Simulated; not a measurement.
# Zn_i (7-fold void) in Al2ZnS4 (Fd-3m), charge −1, part 2 of 2

One charge state (−1) of a self-interstitial in Al2ZnS4 (Fd-3m), run in a cell of 56 host atoms with 1 Zn put in.

Plane-wave PAW DFT, PBEsol; relaxation and single points of a defect supercell at fixed charge in a uniform background.

So far: Set-up; Relaxing the atoms, PBEsol.

### Step 3. Levels and charges at this geometry

Level of this step: plane-wave PAW DFT, PBEsol; single point of a charged defect supercell on the structure relaxed with PBEsol.

Defect states can disperse in a cell of this size, so the energy is taken again at a 2×2×2 shifted mesh, on the relaxed structure. This run also reports how far each state near the gap is spread, and the spin density at the nuclei.

The sampling is now a 2×2×2 shifted mesh.

Contents of qm1_M1.point/input.yaml:

```yaml
crystal:
  checkpoint: "../qm1_M1.relax_smeared.run"
  host: checkpoint
total_charge: -1
basis:
  ecutwfc: 420
  xc_grid: 2
hamiltonian:
  xc: pbesol
kpoints:
  mp_grid: { grid: [2, 2, 2], shift: [0.5, 0.5, 0.5] }
magnetization:
  spin_polarized: true
  initial_magnetization: 1
  spin_locking: { lock_magnetization: hard }
scf:
  occupations: { method: fermi_dirac, width: 0.01 }
  max_iter: 60
output:
  forces: true
  eigenvalues: true
  charged_corrections:
    epsilon: 6.54
    static_epsilon: 11.04
    defect_position: [0.490625, 0.25, 0.25]
  eigenstates: { localisation: true }
  populations: true
  efg: {}
  band_densities: [{ bands: [v1, v1] }, { bands: [c1, c1] }]
  write_density: true
  write_potential: true
  volumetric_format: npy
checkpoint:
  read: "../qm1_M1.relax_smeared.run"
  write: "../qm1_M1.point.run"
  compress: false
  write_wavefunctions: false
  write_every: 100000
```

The run is started by

```
dft run input.yaml --threads 4 --pin off --max-ram 7536MiB --backend cpu --events-out ev --progress --plain --runs-dir out
```

Numbers of over 12 decimals in the logs are rounded to 6 here.

Output:

```text
[...]
crystal.checkpoint: the structure is that of <dir>, a `relax` run, at its step 29: its result, under pbesol at a charge of -1 e; 57 atoms read, 0 with a starting moment; crystal.structure_sha256 for this input is
[...]
Crystal: 57 atoms, lattice volume = 992.234 Å³
Basis set: ecut = 420 eV, 19381 PW (Γ), exchange–correlation on 144×144×144 points (8 copies of the dense FFT grid, shifted against one another)
Bands: 232, of which v1, the nominal top of the filled ones, is band 175 counted from 1 (174 counted from 0)
Symmetry: 1 space group operations
[...]
k-points: 4 of 8 (time reversal used)
[...]
Starting moments: Σ|m| = 1 μB on 57 of 57 sites; this step starts from the density that it was given
[...]
iter 1 solved again at ethr=8.62e-5 eV; its pass at ethr=3.10e-3 eV (dr2=3.01e-1 eV) is discarded
[...]
SCF iter   9: F=-66285.540953 eV  HF=-66285.540953 eV  |F-HF|=9.46e-9  |Δ(HF+E_count)|=   1.96e-7  Δρ=7.02e-7 (↑7.02e-7 ↓7.02e-7)  dr2=2.54e-8  dr2_m=6.51e-11  M=1.000 μB ∫|m|=1.051 μB  ethr=2.87e-11  ⟨swp⟩=16.5  Hψ=15091  notcnv=0
SCF 1 converged in 9 iterations: F = -66285.540953 eV  dr2 = 2.54e-8
[...]
SCF converged after 9 iterations
Stability checked in part: among states of this total moment the steps that led to this state did not find it unstable. No probe was made; neither looks for a lower state of another moment (fixed_total_moment; see scf.lower_state_search)
Magnetization: 1.0000 μB (175.0000 up, 174.0000 down)
Absolute magnetization: 1.0428 μB (∫|ρ↑−ρ↓|, with the PAW one-centre terms)
[...]
Per-site moments (μB) at R_I (Å): [(0.00535214, 0.980241), (0.0066157, 0.976691), (0.00535218, 0.980235), [... 54 left out ...]
Free energy (F): -66285.540953 eV
[...]
Internal energy: -66285.540953 eV  (E = F + TS)
E sigma→0 (E₀):  -66285.540953 eV
Entropy (-TS):   -0.000000 eV (-0.000 meV/atom)
Fermi energy:    8.807447 (↑ 9.007666, ↓ 8.660561) eV
[...]
--- Forces (eV/Å), atoms counted from 1 ---
  atom   1  Al    -0.01966936    -0.08757484    -0.05080085
  atom   2  Al    -0.05667846     0.12952669     0.05647723
  [... 8 atoms left out ...]
  atom  11  Al    -0.07000022    -0.00196916     0.09012781
  [... 3 atoms left out ...]
  atom  15  Al    -0.05005916    -0.08710435    -0.01929360
  [... 1 atom left out ...]
  atom  17  Zn    -0.03107823    -0.11934678    -0.03197414
  [... 5 atoms left out ...]
  atom  23  Zn    -0.16822674     0.04899962    -0.16874277
  atom  24  Zn    -0.01970464    -0.13745803     0.02001707
  atom  25  S      0.13177368     0.00089174    -0.13408709
  [... 7 atoms left out ...]
  atom  33  S     -0.02466935     0.17580538    -0.02490765
  [... 9 atoms left out ...]
  atom  43  S      0.00620323     0.00445806    -0.01460230
  [... 3 atoms left out ...]
  atom  47  S      0.11304241     0.01378372    -0.07607474
  [... 9 atoms left out ...]
  atom  57  Zn     0.03131039    -0.11987633     0.03192241
  max |Σ_I F_I| component: 1.25e-5 eV/Å
--- PAW observables at the nuclei: V_zz in 10²¹ V/m², potentials from the cell's mean, atoms counted from 1 ---
  [... 20 lines on atoms farther from the defect left out ...]
  atom  11  Al V_zz =    -0.355620   η = 0.3056   by run symmetry: allowed
            electrostatic potential = -1228.162988 V   contact ρ = 10041.525149 e/Å³   contact ρ_s (e/Å³): all electrons +0.633503, valence +0.638462
  [... 6 lines on atoms farther from the defect left out ...]
  atom  15  Al V_zz =    -0.530531   η = 0.1947   by run symmetry: allowed
[...]
atom  17  Zn V_zz =    -2.952735   η = 0.5688   by run symmetry: allowed
[...]
atom  23  Zn V_zz =    -2.947768   η = 0.0580   by run symmetry: allowed
[...]
atom  24  Zn V_zz =    -0.372129   η = 0.3464   by run symmetry: allowed
[...]
atom  25  S  V_zz =    -3.896577   η = 0.7102   by run symmetry: allowed
[...]
atom  33  S  V_zz =    +4.034246   η = 0.8461   by run symmetry: allowed
[...]
atom  43  S  V_zz =    +3.013001   η = 0.1235   by run symmetry: allowed
[...]
atom  47  S  V_zz =    +3.649104   η = 0.5309   by run symmetry: allowed
[...]
atom  57  Zn V_zz =    -2.950009   η = 0.5689   by run symmetry: allowed
[...]
--- Charged-cell corrections in eV (Makov–Payne, q = -1.000 e, ε = 6.540 of the electrons, 11.040 with the ions) ---
[...]
E_corr1          = +0.313168  (monopole, q²α_M/2εL)
  F Makov-Payne    = n/a  (the rows are of the electrons' constant alone; dft place-levels tells what screens the charge)
[...]
--- Band table (eV; the first three rows and the last of 8) ---
[...]
[... further k-points left out ...]
--- Löwdin populations: 57 sites ---
  site symbol       q [e]    m [muB]
     0     Al      2.5432     0.0147
     1     Al      2.5461     0.0182
  [... 8 atoms left out ...]
    10     Al      2.5935     0.0324
  [... 3 atoms left out ...]
    14     Al      2.5432     0.0147
  [... 1 atom left out ...]
    16     Zn     11.0603     0.1044
  [... 5 atoms left out ...]
    22     Zn     10.7218     0.0053
    23     Zn     10.7118     0.0022
    24      S      6.4979     0.0325
  [... 7 atoms left out ...]
    32      S      6.4694     0.0110
  [... 9 atoms left out ...]
    42      S      6.4644     0.0056
  [... 3 atoms left out ...]
    46      S      6.4815     0.0103
  [... 9 atoms left out ...]
    56     Zn     11.0604     0.1042
  spilling = 0.011287 (of n_electrons = 349.000000)
--- Band densities, each state counted as filled ---
  window                                       electrons  max residual (eV)  cut levels
  bands: [v1, v1]                    1.000000 + 1.000000             2.0e-4           0
  bands: [c1, c1]                    1.000000 + 1.000000             1.4e-4           0
```

Elapsed: 43 s, on 4 threads of AMD EPYC 9R45 (Zen 5), shared host; peak memory 4.7 GiB; 2.6 min of CPU time.

Under PBEsol at a 2×2×2 shifted mesh the largest force component on this structure is 0.18 eV/Å, so it isn't at rest in these settings.

From eigenstates.tsv, first k-point; energies on the run's zero. The participation number counts the atoms that a state is spread over, of 57; bands count from 0.

| spin | band | energy (eV) | occupation | participation | largest share on | share |
| --- | --- | --- | --- | --- | --- | --- |
| down | 168 | 6.168 | 1.00 | 36.0 | S42 | 0.04 |
| down | 169 | 6.183 | 1.00 | 34.2 | S32 | 0.06 |
| down | 170 | 6.189 | 1.00 | 35.6 | S39 | 0.04 |
| down | 171 | 6.298 | 1.00 | 42.4 | S31 | 0.04 |
| down | 172 | 6.318 | 1.00 | 38.5 | S35 | 0.06 |
| down | 173 | 8.379 | 1.00 | 23.1 | Zn17 | 0.15 |
| down | 174 | 8.823 | 0.00 | 26.8 | Zn57 | 0.14 |
| down | 175 | 9.441 | 0.00 | 41.9 | Al4 | 0.04 |
| down | 176 | 9.675 | 0.00 | 43.5 | Zn57 | 0.07 |
| down | 177 | 9.900 | 0.00 | 46.6 | Zn17 | 0.06 |
| down | 178 | 9.968 | 0.00 | 28.6 | Al5 | 0.07 |
| up | 169 | 6.172 | 1.00 | 34.2 | S32 | 0.06 |
| up | 170 | 6.179 | 1.00 | 35.7 | S49 | 0.04 |
| up | 171 | 6.290 | 1.00 | 42.4 | S31 | 0.04 |
| up | 172 | 6.305 | 1.00 | 38.6 | S35 | 0.06 |
| up | 173 | 8.293 | 1.00 | 22.2 | Zn17 | 0.15 |
| up | 174 | 8.728 | 1.00 | 25.0 | Zn57 | 0.15 |
| up | 175 | 9.424 | 0.00 | 42.0 | Al4 | 0.04 |
| up | 176 | 9.625 | 0.00 | 44.3 | Zn57 | 0.07 |
| up | 177 | 9.858 | 0.00 | 45.8 | Zn17 | 0.06 |
| up | 178 | 9.930 | 0.00 | 28.4 | Al5 | 0.07 |
| up | 179 | 9.991 | 0.00 | 43.9 | Zn21 | 0.05 |

Under PBEsol at the first k-point of a 2×2×2 shifted mesh, the highest filled state is spin up, spread over 25 of 57 atoms, and the lowest empty one, 0.10 eV above it, is spin down, spread over 27 of 57 atoms.

Valence electrons by atom (Löwdin), nearest atoms first, with the excess over far atoms of the same element, which can also hold differences between inequivalent host sites (the log counts sites from 0):

| atom | distance from the centre (Å) | electrons | excess |
| --- | --- | --- | --- |
| Zn57 | 1.88 | 11.060 | 0.348 |
| S25 | 2.15 | 6.498 | 0.033 |
| S47 | 2.19 | 6.481 | 0.017 |
| S33 | 2.20 | 6.469 | 0.005 |
| S43 | 2.21 | 6.464 | 0.000 |
| Al11 | 2.25 | 2.593 | 0.042 |
| Al15 | 2.31 | 2.543 | -0.008 |
| Zn23 | 3.56 | 10.722 | 0.009 |

The largest moments in the atoms' spheres: Zn17 0.05, Zn57 0.05, S25 0.02, S53 0.02, Al10 0.02, Al6 0.02 μB.

Contact couplings A = (2/3) μ0 ge μB gN μN ρs / (2S h), for each element's most abundant magnetic isotope:

| atom | isotope | distance from the centre (Å) | contact spin density (e/Å³) | A (MHz) |
| --- | --- | --- | --- | --- |
| Zn17 | 67Zn | 3.62 | 7.37 | 306.3 |
| Zn57 | 67Zn | 1.88 | 7.36 | 305.5 |
| Al10 | 27Al | 5.38 | 0.693 | 119.7 |
| Al6 | 27Al | 4.14 | 0.692 | 119.5 |
| Al11 | 27Al | 2.25 | 0.634 | 109.4 |
| Al9 | 27Al | 5.37 | 0.633 | 109.4 |
| Al7 | 27Al | 4.23 | 0.632 | 109.2 |
| Al5 | 27Al | 4.11 | 0.632 | 109.2 |
| Al2 | 27Al | 4.11 | 0.385 | 66.4 |
| Al14 | 27Al | 5.38 | 0.385 | 66.4 |

Spin density in the bc plane at fractional x = 0.491, through the centre, with atoms of Zn within 0.45 Å of it.

Ten even steps from '0' (-0.02 × 1e-2 e/Å³) to '9' (1.65 × 1e-2 e/Å³), each cell a mean:
```
0111000000000000000000000000
0000000000000000000000000000
0000000000000000000000000000
0000000000000000000000000000
0011100000000000000000000000
0001100000000000000000000000
0000000000000000000000000000
0000000000000000000000000000
0000000000000000000000000000
0000000000000000000000000000
1000000000000000000000000001
9211110000000000000000001104
4223321000000000000000001101
0135542100000000000000001100
0246653100000001000000001100
0135542000000000000000000000
0123321000000000000000000000
0011110000000000000000000000
0000000000000000000000000000
0000000000000000000000000000
0011000000000000000000000000
0122100000000000000000000000
0122100000000000000000000000
0122100000000010000000000000
```
Columns run along b (10.0 Å), rows up along c (10.0 Å). Atoms in or near the plane, at fractional coordinates: Zn at (0.00, 0.50), Zn at (0.51, 0.00).

Electrostatic potential energy in the bc plane at fractional x = 0.491, through the centre, with atoms of Zn within 0.45 Å of it. With pseudopotentials it is smooth inside the atoms' cores, unlike the true potential.

Values in eV, 13 rows by 16 columns, each cell a mean:
```
  9   7   7   9  11  10   6 -13 -17  -3  10  11  11   8   7   9
  8   4   3   8  10   9   8   8   7   9  10  11  10   6   3   7
 10   8   7   9  11  10  10  11  11  11  11  11  11   9   8  10
 11  10  10  11  11   9   9  10  11  10  10  11  11  11  11  11
  9   9   8  10  10   5   3   7   9   5   4   9  11  11  10   9
-13   1   9  11  10   7   5   8   9   6   6   9  11  11   6 -10
-19  -6   9  11  11   9   9  10  10   9   9  10  11  11   2 -19
 -3   6   9  10  10   6   3   7   9   6   5   8  11   9   7   0
 10  10   9   9  10   7   5   8   9   6   5   8  10   9   9  10
 11  11  10  10  11  11  11  11  11  10  10  11  11  10  10  11
 10   7   7  10  11  11  11  11  11  10   9  10  10   7   6   9
  9   4   4   9  11  11   9   5   1   6   8  10   9   5   3   7
 10   8   8  10  11  11   5 -17 -19  -7   9  11  10   8   8   9
```
Columns run along b (10.0 Å; values clipped at the 3rd and 97th percentile), rows up along c (10.0 Å). Atoms in or near the plane, at fractional coordinates: Zn at (0.00, 0.50), Zn at (0.51, 0.00).

Valence density in the bc plane at fractional x = 0.491, through the centre, with atoms of Zn within 0.45 Å of it. It is the smooth field of the valence electrons, not physical close to the nuclei.

Ten steps, logarithmic in the rise over the least value, from '0' (0 e/Å³) to '9' (25 e/Å³), each cell a mean:
```
0000000000013686310000001100
0011100000111232100000012210
0111110001111110000000112211
0011110000110000000000012211
0001000000000000000000001100
0000000000000000000000000000
0000000000000000000000000000
0001100000111001111100000000
0011110001111001222100000000
2111100001111001222100000011
6421000000110000111100000125
9631000000000000000000000148
7521000000111000000000000136
2211000001221100111000001112
0011100011222101111100011111
0000100001221100111100011100
0000000000111000000000000000
0000000000000000000000000000
0000000000000000000000000000
0011110000000000011000001100
0122210000000000111100011110
0122210000001111111000011110
0011100000012454210000001100
0000000000013797310000000000
```
Columns run along b (10.0 Å), rows up along c (10.0 Å). Atoms in or near the plane, at fractional coordinates: Zn at (0.00, 0.50), Zn at (0.51, 0.00).

From the caveats of place-levels on the PBEsol run of this state at a 2×2×2 shifted mesh, each cut to its opening words:

- charge −1 (1 μB): it parts from the run at its places by a charge that spreads by about 2.9 Å along one vector (1.7 Å or more is wide), by its potential at epsilon 6.54, taken [...]
- charge −1 (1 μB): its alignment with the host at atomic sites is doubtful: a part of the defect, Zn at [0.1527, 0.1656, 0.1486], stands 3.62 Å off the defect's place or the [...]
- charge −1 (1 μB): the host's ions (past the first shell or, of a walk that freed a part, those that it held) aren't shown at rest: they stand up to 0.075 Å off their sites, 1.33 [...]
- charge −1 (1 μB): its sublattices stand up to 0.0477 Å off the host's, which by the two runs' forces adds about +0.01 eV to its energy against the host's, and moves the band [...]
- charge −1 (1 μB): its displacements don't fall off away from the defect: farther atoms stand 0.047 Å off the host's places

### Step 4. Summary of results

* charge: −1
* total moment: 1.00 μB, locked in the input
* energy gained in the first finished relaxation of this state as set up: 4.32 eV, from the start as set up
* largest displacement from the places given at the start: 1.88 Å
* neighbours of Zn57: S 2.30, S 2.41, S 2.41, Zn 2.72, S 2.84, S 2.84, Zn 2.86 Å
* highest filled state at the first k-point: spin up, spread over 25 of 57 atoms
* lowest empty state at the first k-point: 0.10 eV above it, spin down, spread over 27 of 57 atoms

At charge −1 the cell relaxes by 4.32 eV from its start (a figure that depends in part on that start) in its first finished relaxation; after the last one (PBEsol) atoms stand up to 1.88 Å from the places given at the start; at the first k-point the highest filled state is spread over 25 of 57 atoms and the lowest empty one lies 0.10 eV above it. place-levels (PBEsol) holds charge −1 at 1 μB. The energy fell by 4.317 eV from the randomly displaced start; against the sites as typed, Zn57 ends farthest off, by 1.88 Å. Zn57 ends 1.88 Å from where it was put, so the defect's name tells the start alone. Against a neutral run at the same places, place-levels reads the difference in charge as wide (2.89 Å where it is widest against the cell, wide from 1.73 Å); the carrier so read can be that of either run. Under PBEsol the spin or a carrier reads as spread out; as far as it is, those hyperfine couplings shrink as the cell grows and aren't those of a centre alone. Limits: PBEsol makes the gap too small and tends to spread out bound carriers; force components of up to 0.18 eV/Å remain in a run at the final settings.

[Logs are printed without paths, hosts, clocks, repeated set-up lines and the standing remarks that a program may print on its own settings, such as how far it seeks lower states.]

[Hosts, paths, dates, database ids (printed as entryN), source tags and the programs' standing remarks are cut or masked in the printed files.]

[A defect's name tells the site on which it was built; relaxed atoms can leave that site.]

[For some hosts the program warned that the k-mesh of the response run may be too coarse for force constants and the static dielectric constant; such warnings are not shown here.]
